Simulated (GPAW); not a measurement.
# Energy-loss spectra of CdI2 at finite momentum

What would EELS show for CdI2 at finite q? The cell comes from an older database entry, whose edges can differ from later determinations, mostly by under a per cent.

Program: GPAW 26.7.0. Level of theory: DFT, LDA, plane-wave PAW (GPAW data sets), scalar-relativistic, RPA, finite momentum transfer. Results are calculated unless marked as measured.

## Step 1: The starting structure

It takes space group P-3m1 (No. 164, trigonal). Conventional cell: a = 4.244 Å, b = 4.244 Å, c = 6.859 Å, α = 90.00°, β = 90.00°, γ = 120.00°. Nearest to I lie 3 Cd at 2.99 Å. Nearest to Cd lie 6 I at 2.99 Å. Farther neighbours and most contacts between anions are not listed.

## Step 2: Ground state

First the ground state: is it a metal or has it a gap?

This step: DFT, LDA, plane-wave PAW (GPAW data sets), scalar-relativistic, ground state (GPAW 26.7.0).

File gs.py:

```python
from ase import Atoms
from ase.dft.bandgap import bandgap
from gpaw import GPAW, PW, FermiDirac

atoms = Atoms(['I', 'I', 'Cd'],
              cell=[[4.244000000022, 0.000000000000, 0.000000000000],
                    [-2.122000000011, 3.675411813681, 0.000000000000],
                    [0.000000000000, 0.000000000000, 6.859000000000]],
              scaled_positions=[[0.666666666667, 0.333333333333, 0.750800000000],
                                [0.333333333333, 0.666666666667, 0.249200000000],
                                [0.000000000000, 0.000000000000, 0.000000000000]],
              pbc=[True, True, True])
atoms.calc = GPAW(mode=PW(400), xc='LDA', kpts={'size': (6, 6, 4), 'gamma': True},
                  occupations=FermiDirac(0.05), maxiter=150, txt='gs.txt')
print('energy (eV)', atoms.get_potential_energy())
print('Fermi level (eV)', atoms.calc.get_fermi_level())
print('valence electrons', atoms.calc.get_number_of_electrons())
print('gap (eV)', bandgap(atoms.calc, output=None)[0])
print('direct gap (eV)', bandgap(atoms.calc, direct=True, output=None)[0])
atoms.calc.write('gs.gpw')
```

Started as:

```bash
OMP_NUM_THREADS=1 python gs.py
```

Numbers of over 12 decimals in the logs are rounded to 6 here.

Output:

```text
__  _  _
 | _ |_)|_||  |
 |__||  | ||/\| - 26.7.0

Versions:
  Python: 3.12.14
  ASE:    3.29.0
  Numpy:  2.5.5
  Scipy:  1.18.1
  Libxc:  7.0.0

Input parameters:
  mode=PW(ecut=400.0),
  kpts=MonkhorstPack(size=(6, 6, 4), gamma=True),
  maxiter=150,
  occupations=Occupations(name='fermi-dirac', width=0.05, fixmagmom=False),
  xc=XC(name='LDA')

Diagonalizing LCAO Hamiltonian
Converting LCAO to pw mode

             I
[...]
|         15 |         8.842 |     0.000 |
|         16 |         8.842 |     0.000 |

Gap: 2.214 eV
Transition (v -> c):
  (s=0, k=2, n=12, [0.00, 0.00, 0.50]) -> (s=0, k=23, n=13, [0.50, 0.50, 0.50])
Direct/indirect transitions are different
Direct gap: 2.363 eV
Transition at: (s=0, k=0, n=12, [0.00, 0.00, 0.00])

--- standard output ---
energy (eV) -7.199155
Fermi level (eV) 3.811656
valence electrons 26.0
gap (eV) 2.213762
direct gap (eV) 2.363274
[key lines of the parts left out:]
Converged in 8 steps
Free energy:      -7.199155
dipole moment: (-6.995782, -12.117050, -22.612662)  # |e|*Ang
```

Wall time 7.5 s (1 thread of Arm Neoverse V2, shared host); peak memory 0.15 GiB.

Read-outs, printed or worked out from the files:

```
energy                 : -7.199 eV
Fermi energy           : 3.812 eV
gap on the k-mesh      : 2.214 eV
direct gap on the mesh : 2.363 eV
electrons              : 26
```

There is a gap, 2.21 eV on this mesh (points off the mesh can give less).

## Step 3: Bands for the response

At the fixed density, many empty bands are solved on the mesh of the response, since the spectrum sums over them.

This step: DFT, LDA, plane-wave PAW (GPAW data sets), scalar-relativistic, bands at fixed density (GPAW 26.7.0).

File nscf.py:

```python
from ase.dft.bandgap import bandgap
from gpaw import GPAW, FermiDirac

calc = GPAW('gs.gpw').fixed_density(kpts={'size': (12, 12, 6), 'gamma': True}, nbands=69, convergence={'bands': 63},
                                    occupations=FermiDirac(0.001), txt='nscf.txt')
print('gap (eV)', bandgap(calc, output=None)[0])
print('direct gap (eV)', bandgap(calc, direct=True, output=None)[0])
print('top band over the Fermi level (eV)', min(calc.get_eigenvalues(kpt=k)[62] for k in range(len(calc.get_ibz_k_points()))) - calc.get_fermi_level())
calc.write('full.gpw', mode='all')
```

Started as:

```bash
OMP_NUM_THREADS=1 python nscf.py
```

Output:

```text
Diagonalizing LCAO Hamiltonian
Converting LCAO to pw mode
convergence criteria:
- Maximum integral of absolute [eigenst]ate change: 4e-08 eV^2 / valence electron
maximum number of iterations: 150

SCF iterations
|iter     |      energy | eigst |  dens |
|iter:   1||             | +3.64 |       |
|iter:   2||             | +2.41 |       |
|iter:   3||             | +1.29 |       |
[...]
|iter:  20||             | -6.92 |       |
|iter:  21||             | -7.18 |       |
|iter:  22||             | -7.43c|       |
SCF steps: 22
  __  _  _
 | _ |_)|_||  |
 |__||  | ||/\| - 26.7.0

Versions:
  Python: 3.12.14
  ASE:    3.29.0
  Numpy:  2.5.5
  Scipy:  1.18.1
  Libxc:  7.0.0

Input parameters:
  mode=PW(ecut=400.0),
  convergence={'bands': 63},
  gpts=array([20, 20, 32]),
  kpts=MonkhorstPack(size=(12, 12, 6), gamma=True),
  maxiter=150,
  nbands=69,
  occupations=Occupations(name='fermi-dirac', width=0.001, fixmagmom=False),
  parallel={},
  xc=XC(name='LDA')

--- standard output ---
gap (eV) 2.186526
direct gap (eV) 2.363274
top band over the Fermi level (eV) 28.930936
```

Wall time 4.7 min (1 thread); peak memory 0.41 GiB.

Numbers from this step:

```
gap on the k-mesh : 2.187 eV
```

## Step 4: Loss at finite momentum

At finite momentum transfer the loss function −Im 1/ε shows plasmons and single-particle transitions.

This step: DFT, LDA, plane-wave PAW (GPAW data sets), scalar-relativistic, RPA, finite momentum transfer (GPAW 26.7.0).

File eels.py:

```python
import numpy as np
from gpaw.response.df import DielectricFunction

df = DielectricFunction('full.gpw', frequencies={'type': 'nonlinear', 'domega0': 0.03, 'omega2': 8},
                        ecut=80,
                        eta=0.1,
                        nbands=63,
                        txt='df.txt')
for i, q_c in enumerate([[0.0000000000, 0.0833333333, 0.0000000000], [0.0000000000, 0.1666666667, 0.0000000000], [0.0000000000, 0.3333333333, 0.0000000000], [0.0000000000, 0.5000000000, 0.0000000000], [0.0000000000, 0.7500000000, 0.0000000000], [0.0000000000, 1.0000000000, 0.0000000000]]):
    df.get_eels_spectrum(xc='RPA', q_c=np.array(q_c), filename=f'eels_{i}.csv')
```

Started as:

```bash
OMP_NUM_THREADS=1 python eels.py
```

Output:

```text
Using integrator: PointIntegrator
NonLinearFrequencyDescriptor(from 0.000 to 46.201 eV, 455 points)
Nonperiodic BCs:  [False False False]
Using integrator: PointIntegrator
NonLinearFrequencyDescriptor(from 0.000 to 46.201 eV, 455 points)
Nonperiodic BCs:  [False False False]

Calculating chi0 body with:
    Ground state adapter containing:
    Number of spins: 1
    Number of kpoints: 864
    Number of irreducible kpoints: 100
    Number of completely occupied states: 13
    Number of partially occupied states: 13

    Linear response parametrization:
    q_c: [0.0, 0.0833333333, 0.0]
    Number of frequency points: 455
    Planewave cutoff: 80.0
    Number of bands: 63
    Number of planewaves: 163
    Broadening (eta): 0.1

Integrating chi0 body.

Symmetries of q_c:
    Direct symmetries (Uq -> q): 2
    Indirect symmetries (TUq -> q): 0
In total 2 allowed symmetries.

468 groups of equivalent kpoints. 45.833333% reduction.

Integral kind: spectral function
```

Elapsed: 4.4 min, on 1 thread; peak memory 0.84 GiB.

Numbers from this step:

* centre of weight of the strongest loss peak in the window: 16.42 eV

The momentum lies along (0.00, 1.00, 0.00); shown as far as the bands summed reach, 29 eV. Loss function −Im 1/ε(q,E) against energy loss; read off at these points:

```csv
energy loss (eV),q = 0.14 Å⁻¹,q = 0.28 Å⁻¹,q = 0.57 Å⁻¹,q = 0.85 Å⁻¹,q = 1.28 Å⁻¹
0.0,0,0,0,0,0
1.0,0.00131,0.00127,0.00117,9.9e-4,6.6e-4
2.0,0.00351,0.00336,0.00326,0.00283,0.00176
3.0,0.0312,0.0301,0.0318,0.0325,0.0146
4.0,0.0823,0.0762,0.0875,0.0757,0.0332
5.0,0.0778,0.0963,0.0975,0.0591,0.0654
6.0,0.171,0.163,0.106,0.108,0.0652
7.0,0.214,0.189,0.147,0.135,0.129
8.0,0.272,0.284,0.316,0.244,0.177
9.0,0.430,0.416,0.349,0.257,0.200
10.0,0.493,0.433,0.366,0.336,0.278
11.0,0.630,0.571,0.462,0.419,0.293
12.0,0.858,0.809,0.635,0.493,0.281
13.0,0.999,0.941,0.731,0.506,0.317
14.0,1.07,1.01,0.757,0.535,0.357
15.0,1.46,1.35,0.994,0.613,0.415
15.1,1.49,1.42,1.02,0.633,0.433
15.7,1.57,1.43,1.02,0.705,0.400
16.0,1.43,1.36,1.05,0.711,0.379
17.0,1.32,1.29,1.24,0.946,0.472
18.0,1.20,1.24,1.17,0.969,0.517
19.0,1.00,1.05,1.09,0.973,0.624
20.0,1.01,1.01,1.09,1.14,0.717
20.4,0.961,0.973,1.08,1.20,0.724
21.0,0.877,0.886,1.02,1.10,0.751
22.0,0.786,0.827,0.949,1.03,0.870
23.0,0.732,0.750,0.887,1.06,0.880
24.0,0.717,0.789,0.881,0.939,0.952
25.0,0.643,0.658,0.703,0.795,0.906
26.0,0.642,0.621,0.580,0.634,0.790
27.0,0.561,0.529,0.499,0.526,0.770
28.0,0.460,0.426,0.416,0.453,0.617
```

The loss function −Im 1/ε(q,E) (q = 0.14 Å⁻¹) has its highest peak at 15.7 eV.

## Step 5: Loss with ALDA

The adiabatic LDA kernel adds short-range exchange and correlation to the response; in crystals it binds no excitons.

This step: DFT, LDA, plane-wave PAW (GPAW data sets), scalar-relativistic, linear-response TDDFT with the ALDA kernel, finite momentum transfer (GPAW 26.7.0).

File eels.py:

```python
import numpy as np
from gpaw.response.df import DielectricFunction

df = DielectricFunction('full.gpw', frequencies={'type': 'nonlinear', 'domega0': 0.03, 'omega2': 8},
                        ecut=80,
                        eta=0.1,
                        nbands=63,
                        txt='df.txt')
for i, q_c in enumerate([[0.0000000000, 0.2500000000, 0.0000000000], [0.0000000000, 0.5000000000, 0.0000000000]]):
    df.get_eels_spectrum(xc='ALDA', q_c=np.array(q_c), filename=f'eels_{i}.csv')
```

Started as:

```bash
OMP_NUM_THREADS=1 python eels.py
```

Output:

```text
Using integrator: PointIntegrator
NonLinearFrequencyDescriptor(from 0.000 to 46.201 eV, 455 points)
Nonperiodic BCs:  [False False False]
Using integrator: PointIntegrator
NonLinearFrequencyDescriptor(from 0.000 to 46.201 eV, 455 points)
Nonperiodic BCs:  [False False False]

Calculating chi0 body with:
    Ground state adapter containing:
    Number of spins: 1
    Number of kpoints: 864
    Number of irreducible kpoints: 100
    Number of completely occupied states: 13
    Number of partially occupied states: 13

    Linear response parametrization:
    q_c: [0.0, 0.25, 0.0]
    Number of frequency points: 455
    Planewave cutoff: 80.0
    Number of bands: 63
    Number of planewaves: 171
    Broadening (eta): 0.1

Integrating chi0 body.

Symmetries of q_c:
    Direct symmetries (Uq -> q): 2
    Indirect symmetries (TUq -> q): 0
In total 2 allowed symmetries.

468 groups of equivalent kpoints. 45.833333% reduction.

Integral kind: spectral function
```

Wall time 1.7 min (1 thread); peak memory 1.9 GiB.

Numbers from this step:

```
centre of weight of the strongest loss peak in the window : 17.85 eV
```

The momentum lies along (0.00, 1.00, 0.00); shown as far as the bands summed reach, 29 eV. Loss function −Im 1/ε(q,E) against energy loss; read off at these points:

```csv
energy loss (eV),q = 0.43 Å⁻¹,q = 0.85 Å⁻¹
0.0,0,0
1.0,0.00125,0.00110
2.0,0.00336,0.00315
3.0,0.0313,0.0370
4.0,0.0804,0.0852
5.0,0.108,0.0631
6.0,0.125,0.116
7.0,0.167,0.161
8.0,0.320,0.278
9.0,0.403,0.280
10.0,0.396,0.381
11.0,0.527,0.483
12.0,0.732,0.538
13.0,0.872,0.551
14.0,0.898,0.610
15.0,1.30,0.682
16.0,1.32,0.827
17.0,1.41,1.08
17.2,1.42,1.07
18.0,1.30,1.07
19.0,1.21,1.09
20.0,1.13,1.26
20.3,1.08,1.27
21.0,1.01,1.13
22.0,0.951,1.10
23.0,0.839,1.06
24.0,0.842,0.892
25.0,0.653,0.744
26.0,0.547,0.578
27.0,0.476,0.485
28.0,0.390,0.419
```

The loss function −Im 1/ε(q,E) (q = 0.43 Å⁻¹) has its highest peak at 17.2 eV.

## Step 6: Summary of results

```json
{
  "centre of weight of the strongest loss peak in the window (loss at finite momentum, q = 0.14 per Å)": "16.4 eV",
  "centre of weight of the strongest loss peak in the window (loss with ALDA, q = 0.43 per Å)": "17.9 eV"
}
```

**Reading.** At q = 0.14 Å⁻¹ the loss function has distinct maxima near 15.7 eV and 19.4 eV. Heights and fine structure depend on the k-mesh and the broadening typed. Spin-orbit coupling is left out although heavy atoms are present. The window ends at 29 eV, and stronger loss can lie above it. Excitons are missing, and the LDA gap sets the onset of loss too low as a rule.

[Machine, clock and banner lines and Python warnings are left out of the logs.]

[Logs are printed without paths, hosts, clocks, repeated set-up lines and the standing remarks that a program may print on its own settings, such as how far it seeks lower states.]

[Hosts, paths, dates, database ids (printed as entryN), source tags and the programs' standing remarks are cut or masked in the printed files.]
